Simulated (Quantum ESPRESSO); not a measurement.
# KI: deformation potentials from strained cells

Wanted: volume and shear deformation potentials of KI, with elastic constants from the same runs.

Method: DFT LDA, scalar-relativistic, plane waves, PseudoDojo norm-conserving pseudopotentials, in Quantum ESPRESSO 7.5.

## Step 1: Set-up

Symmetry: Fm-3m, No. 225, cubic system. Conventional cell: a = 7.066 Å, b = 7.066 Å, c = 7.066 Å, α = 90.00°, β = 90.00°, γ = 90.00°. K has 6 I at 3.53 Å nearest. Nearest to I lie 6 K at 3.53 Å. Farther neighbours and most contacts between anions are not listed.

As a file:

```cif
data_structure
_symmetry_space_group_name_H-M 'Fm-3m'
_symmetry_Int_Tables_number 225
_cell_length_a 7.0655
_cell_length_b 7.0655
_cell_length_c 7.0655
_cell_angle_alpha 90.000
_cell_angle_beta 90.000
_cell_angle_gamma 90.000
_cell_volume 352.73
loop_
_atom_site_label
_atom_site_type_symbol
_atom_site_symmetry_multiplicity
_atom_site_Wyckoff_symbol
_atom_site_fract_x
_atom_site_fract_y
_atom_site_fract_z
_atom_site_occupancy
K1 K 4 a 0.00000 0.00000 0.00000 1
I1 I 4 b 0.50000 0.00000 0.00000 1
```

## Step 2: Ground state

The self-consistent density of the unstrained cell, on which its band runs build.

scf.in

```
&CONTROL
  calculation = 'scf'
  prefix      = 'x'
  outdir      = './tmp'
  pseudo_dir  = './pseudo'
  tprnfor     = .true.
  tstress     = .true.
/
&SYSTEM
  ibrav       = 0
  nat         = 2
  ntyp        = 2
  ecutwfc     = 72.0
  occupations = 'fixed'
  nbnd        = 10
/
&ELECTRONS
  conv_thr         = 1.0d-12
  mixing_beta      = 0.7
  electron_maxstep = 100
/
ATOMIC_SPECIES
 K      39.0983  K.upf
 I     126.9045  I.upf
CELL_PARAMETERS angstrom
     0.000000000    3.532775000    3.532775000
     3.532775000    0.000000000    3.532775000
     3.532775000    3.532775000    0.000000000
ATOMIC_POSITIONS crystal
 K      0.000000000   0.000000000   0.000000000
 I      0.500000000   0.500000000   0.500000000
K_POINTS automatic
 6 6 6 0 0 0
```

Command:

```sh
$ OMP_NUM_THREADS=1 mpirun -n 8 pw.x -nk 8 -in scf.in > scf.out
```

The log of the run:

```text
Program PWSCF v.7.5

     This program is part of the open-source Quantum ESPRESSO suite
     for quantum simulation of materials; please cite
         "P. Giannozzi et al., J. Phys.:Condens. Matter 21 395502 (2009);
         "P. Giannozzi et al., J. Phys.:Condens. Matter 29 465901 (2017);
         "P. Giannozzi et al., J. Chem. Phys. 152 154105 (2020);
     in publications or presentations arising from this work. More details at

     Message from routine setup:
[...]
Total force =     0.000000     Total SCF correction =     0.000000

     Computing stress (Cartesian axis) and pressure

          total   stress  (Ry/bohr**3)                   (kbar)     P=      -13.19
  -0.00008964  -0.00000000   0.00000000          -13.19       -0.00        0.00
  -0.00000000  -0.00008964  -0.00000000           -0.00      -13.19       -0.00
  -0.00000000   0.00000000  -0.00008964           -0.00        0.00      -13.19

     Writing all to output data dir ./tmp/x.save/ :
     XML data file, charge density, pseudopotentials, collected wavefunctions

   JOB DONE.
[key lines of the parts left out:]
!    total energy              =     -86.08753438 Ry
convergence has been achieved in  10 iterations
```

The job ended after 4.1 s (8 MPI ranks of Intel Xeon 6975P-C (Granite Rapids), shared host; peak memory 0.09 GiB; 31 s of CPU time).

This step gave:

- free energy: -1171.2806 eV
- energy per atom: -585.6403 eV
- volume per atom: 44.09 Å³
- pressure: -1.319 GPa
- gap on the ground-state mesh: 3.603 eV

At this level the gap is 3.60 eV on the k-mesh of the self-consistent run, which can miss the band edges.

## Step 3: Effective masses

Central differences along 13 directions give the curvature at each extremum. Two step lengths are used, which the caption names.

bands.in

```
&CONTROL
  verbosity = 'high'
  calculation = 'bands'
  prefix      = 'x'
  outdir      = './tmp'
  pseudo_dir  = './pseudo'
/
&SYSTEM
  nbnd = 16
  ibrav       = 0
  nat         = 2
  ntyp        = 2
  ecutwfc     = 72.0
  occupations = 'fixed'
/
&ELECTRONS
  diago_full_acc = .true.
  diago_thr_init = 1.0d-9
  conv_thr         = 1.0d-12
  mixing_beta      = 0.7
  electron_maxstep = 100
/
ATOMIC_SPECIES
 K      39.0983  K.upf
 I     126.9045  I.upf
CELL_PARAMETERS angstrom
     0.000000000    3.532775000    3.532775000
     3.532775000    0.000000000    3.532775000
     3.532775000    3.532775000    0.000000000
ATOMIC_POSITIONS crystal
 K      0.000000000   0.000000000   0.000000000
 I      0.500000000   0.500000000   0.500000000
K_POINTS crystal
 106
   0.000000000  0.000000000  0.000000000 1
   0.000000000  0.004498069  0.004498069 1
   0.004498069  0.000000000  0.004498069 1
   0.004498069  0.004498069  0.000000000 1
   0.003180615  0.003180615  0.006361230 1
  -0.003180615  0.003180615  0.000000000 1
   0.003180615  0.006361230  0.003180615 1
  -0.003180615  0.000000000  0.003180615 1
      [... 98 more points cut here ...]
```

Command:

```sh
$ OMP_NUM_THREADS=1 mpirun -n 8 pw.x -nk 8 -in bands.in > bands.out
```

The log of the run:

```text
[banner, memory and clock lines left out]
Program PWSCF v.7.5

     Atomic positions and unit cell read from directory:
     ./tmp/x.save/

     Message from routine setup:
     using ibrav=0 with symmetry is DISCOURAGED, use correct ibrav instead

     G-vector sticks info

     bravais-lattice index     =            0
     lattice parameter (alat)  =       9.4413  a.u.
     unit-cell volume          =     595.0789 (a.u.)^3
     number of atoms/cell      =            2
     number of atomic types    =            2
     number of electrons       =        16.00
[...]
k = 0.0064 0.0000-0.0000 (  6183 PWs)   bands (ev):

   -27.0792 -10.7616 -10.7616 -10.7616  -9.5126   1.1078   1.1083   1.1083
[...]
k = 0.0000 0.0064-0.0000 (  6183 PWs)   bands (ev):

[...]
k = 0.0000 0.0000 0.0064 (  6183 PWs)   bands (ev):

[...]
[... levels at further points cut ...]
          k = 0.0138-0.0138-0.0138 (  6177 PWs)   bands (ev):

   -27.0792 -10.7624 -10.7616 -10.7616  -9.5115   1.1006   1.1069   1.1069
     4.7227   7.4058   7.4131   7.4131   8.1753   8.1753  10.6500  13.5155

     XML data file, pseudopotentials, collected wavefunctions
```

Run time: 16 s. Hardware: 8 MPI ranks; peak memory 0.08 GiB.

This step gave:

- gap: 3.603 eV
- least direct gap at the extrema: 3.603 eV

Principal masses from central differences at 0.008 and 0.03 1/Å; none where several bands meet, where no mass tensor could be fitted or where the gap at the point is too small for a parabola; 0.04 and 0.08 1/Å away from Γ, extrapolated to zero step, since the plane-wave count jumps with k. Band extrema:

```csv
band,point,k1,k2,k3,valleys in the zone,degeneracy,E - E_VBM (eV),direct gap there (eV),m1 (m_e),m2 (m_e),m3 (m_e),DOS mass of one valley (m_e),conductivity mass (m_e),non-parabolicity (1/eV)
conduction,Γ,0,0,0,1,1,3.603,3.603,0.312,0.312,0.312,0.312,0.312,-
valence,Γ,0,0,0,1,3,0,3.603,-,-,-,-,-,-
```

The refined gap is 3.603 eV, within a few meV of the value on the ground-state mesh. The valence top is threefold here, which spin–orbit coupling would split.

## Step 4: Ground state of the strained cell: uniform, +1 %

Uniform scaling of the cell gives the volume potentials and the stiffness against it.

The cell differs from the one that the last finished run ended in (a 4.996 → 5.046 Å, b 4.996 → 5.046 Å, c 4.996 → 5.046 Å).

scf.in, as its differences from that of step 2:

```diff
@@ -17,3 +17,3 @@
 &ELECTRONS
-  conv_thr         = 1.0d-12
+  conv_thr         = 1.0d-10
   mixing_beta      = 0.7
@@ -25,5 +25,5 @@
 CELL_PARAMETERS angstrom
-     0.000000000    3.532775000    3.532775000
-     3.532775000    0.000000000    3.532775000
-     3.532775000    3.532775000    0.000000000
+     0.000000000    3.568102750    3.568102750
+     3.568102750    0.000000000    3.568102750
+     3.568102750    3.568102750    0.000000000
 ATOMIC_POSITIONS crystal
@@ -32,2 +32,2 @@
 K_POINTS automatic
- 6 6 6 0 0 0
+ 4 4 4 0 0 0
```

Command:

```sh
$ OMP_NUM_THREADS=1 mpirun -n 8 pw.x -nk 8 -in scf.in > scf.out
```

The log of the run:

```text
[banner, memory and clock lines left out]
Program PWSCF v.7.5

     Message from routine setup:
     using ibrav=0 with symmetry is DISCOURAGED, use correct ibrav instead

     G-vector sticks info

     bravais-lattice index     =            0
     lattice parameter (alat)  =       9.5357  a.u.
     unit-cell volume          =     613.1104 (a.u.)^3
     number of atoms/cell      =            2
     number of atomic types    =            2
     number of electrons       =        16.00
[...]
atom    2 type  2   force =    -0.00000000   -0.00000000    0.00000000

     Total force =     0.000000     Total SCF correction =     0.000000

     Computing stress (Cartesian axis) and pressure

          total   stress  (Ry/bohr**3)                   (kbar)     P=      -15.57
  -0.00010584  -0.00000000  -0.00000000          -15.57       -0.00       -0.00
  -0.00000000  -0.00010584  -0.00000000           -0.00      -15.57       -0.00
  -0.00000000  -0.00000000  -0.00010584           -0.00       -0.00      -15.57

     XML data file, charge density, pseudopotentials, collected wavefunctions
[key lines of the parts left out:]
!    total energy              =     -86.08569346 Ry
convergence has been achieved in   9 iterations
```

Elapsed: 2.9 s, on 8 MPI ranks; peak memory 0.25 GiB.

A gap read on the k-mesh alone can miss the band edges.

## Step 5: Strained cell: uniform, +1 %

The levels at the band extrema in this cell.

bands.in

```
&CONTROL
  verbosity = 'high'
  calculation = 'bands'
  prefix      = 'x'
  outdir      = './tmp'
  pseudo_dir  = './pseudo'
/
&SYSTEM
  nbnd = 16
  ibrav       = 0
  nat         = 2
  ntyp        = 2
  ecutwfc     = 72.0
  occupations = 'fixed'
/
&ELECTRONS
  diago_full_acc = .true.
  diago_thr_init = 1.0d-9
  conv_thr         = 1.0d-10
  mixing_beta      = 0.7
  electron_maxstep = 100
/
ATOMIC_SPECIES
 K      39.0983  K.upf
 I     126.9045  I.upf
CELL_PARAMETERS angstrom
     0.000000000    3.568102750    3.568102750
     3.568102750    0.000000000    3.568102750
     3.568102750    3.568102750    0.000000000
ATOMIC_POSITIONS crystal
 K      0.000000000   0.000000000   0.000000000
 I      0.500000000   0.500000000   0.500000000
K_POINTS crystal
 2
   0.000000000  0.000000000  0.000000000 1
   0.000000000  0.000000000  0.000000000 1
```

Command:

```sh
$ OMP_NUM_THREADS=1 mpirun -n 8 pw.x -nk 8 -in bands.in > bands.out
```

The log of the run:

```text
[banner, memory and clock lines left out]
Program PWSCF v.7.5

     Atomic positions and unit cell read from directory:
     ./tmp/x.save/

     Message from routine setup:
     using ibrav=0 with symmetry is DISCOURAGED, use correct ibrav instead

     Message from routine divide_et_impera:
     suboptimal parallelization: some nodes have no k-points

     G-vector sticks info

     bravais-lattice index     =            0
     lattice parameter (alat)  =       9.5357  a.u.
     unit-cell volume          =     613.1104 (a.u.)^3
     number of atoms/cell      =            2
[...]
Band Structure Calculation
     Davidson diagonalization with overlap

     Computing kpt #:     1  of     1 on this pool

     ethr =  1.00E-09,  avg # of iterations = 37.0

     End of band structure calculation

          k = 0.0000 0.0000 0.0000 (  6303 PWs)   bands (ev):

   -27.3347 -11.0128 -11.0128 -11.0128  -9.6716   0.9063   0.9063   0.9063
     4.4432   7.2158   7.2158   7.2158   7.9573   7.9573  10.3928  13.1747

          k = 0.0000 0.0000 0.0000 (  6303 PWs)   bands (ev):

   -27.3347 -11.0128 -11.0128 -11.0128  -9.6716   0.9063   0.9063   0.9063
     4.4432   7.2158   7.2158   7.2158   7.9573   7.9573  10.3928  13.1747

     XML data file, pseudopotentials, collected wavefunctions
```

Wall time 1.9 s (8 MPI ranks); peak memory 0.25 GiB.

From the highest filled level of the list; bands 1 to 8 are filled. Levels at the listed points:

```csv
k1,k2,k3,band 6 (eV),band 7 (eV),band 8 (eV),band 9 (eV),band 10 (eV),band 11 (eV)
0,0,0,0,0,0,3.537,6.31,6.31
0,0,0,0,0,0,3.537,6.31,6.31
```

## Step 6: Ground state of the strained cell: uniform, -1 %

The same strain reversed: the difference of the two runs gives the linear term.

The cell differs from the one that the last finished run ended in (a 5.046 → 4.946 Å, b 5.046 → 4.946 Å, c 5.046 → 4.946 Å).

scf.in, as its differences from that of step 4:

```diff
@@ -25,5 +25,5 @@
 CELL_PARAMETERS angstrom
-     0.000000000    3.568102750    3.568102750
-     3.568102750    0.000000000    3.568102750
-     3.568102750    3.568102750    0.000000000
+     0.000000000    3.497447250    3.497447250
+     3.497447250    0.000000000    3.497447250
+     3.497447250    3.497447250    0.000000000
 ATOMIC_POSITIONS crystal
```

Command:

```sh
$ OMP_NUM_THREADS=1 mpirun -n 8 pw.x -nk 8 -in scf.in > scf.out
```

The log of the run:

```text
[banner, memory and clock lines left out]
Program PWSCF v.7.5

     Message from routine setup:
     using ibrav=0 with symmetry is DISCOURAGED, use correct ibrav instead

     G-vector sticks info

     bravais-lattice index     =            0
     lattice parameter (alat)  =       9.3468  a.u.
     unit-cell volume          =     577.4044 (a.u.)^3
     number of atoms/cell      =            2
     number of atomic types    =            2
     number of electrons       =        16.00
[...]
atom    2 type  2   force =     0.00000000    0.00000000    0.00000000

     Total force =     0.000000     Total SCF correction =     0.000000

     Computing stress (Cartesian axis) and pressure

          total   stress  (Ry/bohr**3)                   (kbar)     P=      -10.14
  -0.00006895  -0.00000000  -0.00000000          -10.14       -0.00       -0.00
  -0.00000000  -0.00006895  -0.00000000           -0.00      -10.14       -0.00
  -0.00000000  -0.00000000  -0.00006895           -0.00       -0.00      -10.14

     XML data file, charge density, pseudopotentials, collected wavefunctions
[key lines of the parts left out:]
!    total energy              =     -86.08884664 Ry
convergence has been achieved in   9 iterations
```

Run time: 2.6 s. Hardware: 8 MPI ranks; peak memory 0.25 GiB; 19 s of CPU time.

The run ends at a pressure of -1.01 GPa.

## Step 7: Strained cell: uniform, -1 %

bands.in, as its differences from that of step 5:

```diff
@@ -26,5 +26,5 @@
 CELL_PARAMETERS angstrom
-     0.000000000    3.568102750    3.568102750
-     3.568102750    0.000000000    3.568102750
-     3.568102750    3.568102750    0.000000000
+     0.000000000    3.497447250    3.497447250
+     3.497447250    0.000000000    3.497447250
+     3.497447250    3.497447250    0.000000000
 ATOMIC_POSITIONS crystal
```

Command:

```sh
$ OMP_NUM_THREADS=1 mpirun -n 8 pw.x -nk 8 -in bands.in > bands.out
```

The log of the run:

```text
[banner, memory and clock lines left out]
Program PWSCF v.7.5

     Atomic positions and unit cell read from directory:
     ./tmp/x.save/

     Message from routine setup:
     using ibrav=0 with symmetry is DISCOURAGED, use correct ibrav instead

     Message from routine divide_et_impera:
     suboptimal parallelization: some nodes have no k-points

     G-vector sticks info

     bravais-lattice index     =            0
     lattice parameter (alat)  =       9.3468  a.u.
     unit-cell volume          =     577.4044 (a.u.)^3
     number of atoms/cell      =            2
[...]
Band Structure Calculation
     Davidson diagonalization with overlap

     Computing kpt #:     1  of     1 on this pool

     ethr =  1.00E-09,  avg # of iterations = 38.0

     End of band structure calculation

          k = 0.0000 0.0000 0.0000 (  5961 PWs)   bands (ev):

   -26.8170 -10.5038 -10.5038 -10.5038  -9.3432   1.3238   1.3238   1.3238
     4.9956   7.6093   7.6093   7.6093   8.3927   8.3927  10.8880  14.0019

          k = 0.0000 0.0000 0.0000 (  5961 PWs)   bands (ev):

   -26.8170 -10.5038 -10.5038 -10.5038  -9.3432   1.3238   1.3238   1.3238
     4.9956   7.6093   7.6093   7.6093   8.3927   8.3927  10.8880  14.0019

     XML data file, pseudopotentials, collected wavefunctions
```

It took 2.2 s on 8 MPI ranks; peak memory 0.25 GiB; 15 s of CPU time.

From the highest filled level of the list; bands 1 to 8 are filled. Levels at the listed points:

```csv
k1,k2,k3,band 6 (eV),band 7 (eV),band 8 (eV),band 9 (eV),band 10 (eV),band 11 (eV)
0,0,0,0,0,0,3.672,6.285,6.285
0,0,0,0,0,0,3.672,6.285,6.285
```

## Step 8: Ground state of the strained cell: along z, +1 %

A stretch along z lowers the symmetry: it can split degenerate edges and shift valleys on the z axis against those on x and y.

The cell differs from the one that the last finished run ended in (a 4.946 → 5.021 Å, b 4.946 → 5.021 Å, c 4.946 → 4.996 Å, γ 60.0 → 59.7°).

scf.in, as its differences from that of step 6:

```diff
@@ -25,5 +25,5 @@
 CELL_PARAMETERS angstrom
-     0.000000000    3.497447250    3.497447250
-     3.497447250    0.000000000    3.497447250
-     3.497447250    3.497447250    0.000000000
+     0.000000000    3.532775000    3.568102750
+     3.532775000    0.000000000    3.568102750
+     3.532775000    3.532775000    0.000000000
 ATOMIC_POSITIONS crystal
```

Command:

```sh
$ OMP_NUM_THREADS=1 mpirun -n 8 pw.x -nk 8 -in scf.in > scf.out
```

The log of the run:

```text
[banner, memory and clock lines left out]
Program PWSCF v.7.5

     Message from routine setup:
     using ibrav=0 with symmetry is DISCOURAGED, use correct ibrav instead

     G-vector sticks info

     bravais-lattice index     =            0
     lattice parameter (alat)  =       9.4886  a.u.
     unit-cell volume          =     601.0297 (a.u.)^3
     number of atoms/cell      =            2
     number of atomic types    =            2
     number of electrons       =        16.00
[...]
atom    2 type  2   force =     0.00000000    0.00000000    0.00000000

     Total force =     0.000000     Total SCF correction =     0.000000

     Computing stress (Cartesian axis) and pressure

          total   stress  (Ry/bohr**3)                   (kbar)     P=      -13.95
  -0.00009078  -0.00000000   0.00000000          -13.35       -0.00        0.00
  -0.00000000  -0.00009078   0.00000000           -0.00      -13.35        0.00
   0.00000000  -0.00000000  -0.00010296            0.00       -0.00      -15.15

     XML data file, charge density, pseudopotentials, collected wavefunctions
[key lines of the parts left out:]
!    total energy              =     -86.08687947 Ry
convergence has been achieved in   8 iterations
```

The job ended after 3 s (8 MPI ranks; peak memory 0.25 GiB).

The run ends at a pressure of -1.40 GPa.

## Step 9: Strained cell: along z, +1 %

bands.in, as its differences from that of step 7:

```diff
@@ -26,5 +26,5 @@
 CELL_PARAMETERS angstrom
-     0.000000000    3.497447250    3.497447250
-     3.497447250    0.000000000    3.497447250
-     3.497447250    3.497447250    0.000000000
+     0.000000000    3.532775000    3.568102750
+     3.532775000    0.000000000    3.568102750
+     3.532775000    3.532775000    0.000000000
 ATOMIC_POSITIONS crystal
```

Command:

```sh
$ OMP_NUM_THREADS=1 mpirun -n 8 pw.x -nk 8 -in bands.in > bands.out
```

The log of the run:

```text
[banner, memory and clock lines left out]
Program PWSCF v.7.5

     Atomic positions and unit cell read from directory:
     ./tmp/x.save/

     Message from routine setup:
     using ibrav=0 with symmetry is DISCOURAGED, use correct ibrav instead

     Message from routine divide_et_impera:
     suboptimal parallelization: some nodes have no k-points

     G-vector sticks info

     bravais-lattice index     =            0
     lattice parameter (alat)  =       9.4886  a.u.
     unit-cell volume          =     601.0297 (a.u.)^3
     number of atoms/cell      =            2
[...]
Band Structure Calculation
     Davidson diagonalization with overlap

     Computing kpt #:     1  of     1 on this pool

     ethr =  1.00E-09,  avg # of iterations = 58.0

     End of band structure calculation

          k = 0.0000 0.0000 0.0000 (  6199 PWs)   bands (ev):

   -27.1652 -10.8464 -10.8464 -10.8455  -9.5653   1.0401   1.0415   1.0415
     4.6211   7.3050   7.3639   7.3639   8.0792   8.1197  10.5550  13.3338

          k = 0.0000 0.0000 0.0000 (  6199 PWs)   bands (ev):

   -27.1652 -10.8464 -10.8464 -10.8455  -9.5653   1.0401   1.0415   1.0415
     4.6211   7.3050   7.3639   7.3639   8.0792   8.1197  10.5550  13.3338

     XML data file, pseudopotentials, collected wavefunctions
```

The job ended after 2 s (8 MPI ranks; peak memory 0.25 GiB; 14 s of CPU time).

From the highest filled level of the list; bands 1 to 8 are filled. Levels at the listed points:

```csv
k1,k2,k3,band 6 (eV),band 7 (eV),band 8 (eV),band 9 (eV),band 10 (eV),band 11 (eV)
0,0,0,-0.0014,0,0,3.58,6.263,6.322
0,0,0,-0.0014,0,0,3.58,6.263,6.322
```

(Part 1 of 2 ends here.)

[Launcher and loader lines and one remark on files are left out of these logs.]

[Logs are printed without paths, hosts, clocks, repeated set-up lines and the standing remarks that a program may print on its own settings, such as how far it seeks lower states.]

[Hosts, paths, dates, database ids (printed as entryN), source tags and the programs' standing remarks are cut or masked in the printed files.]
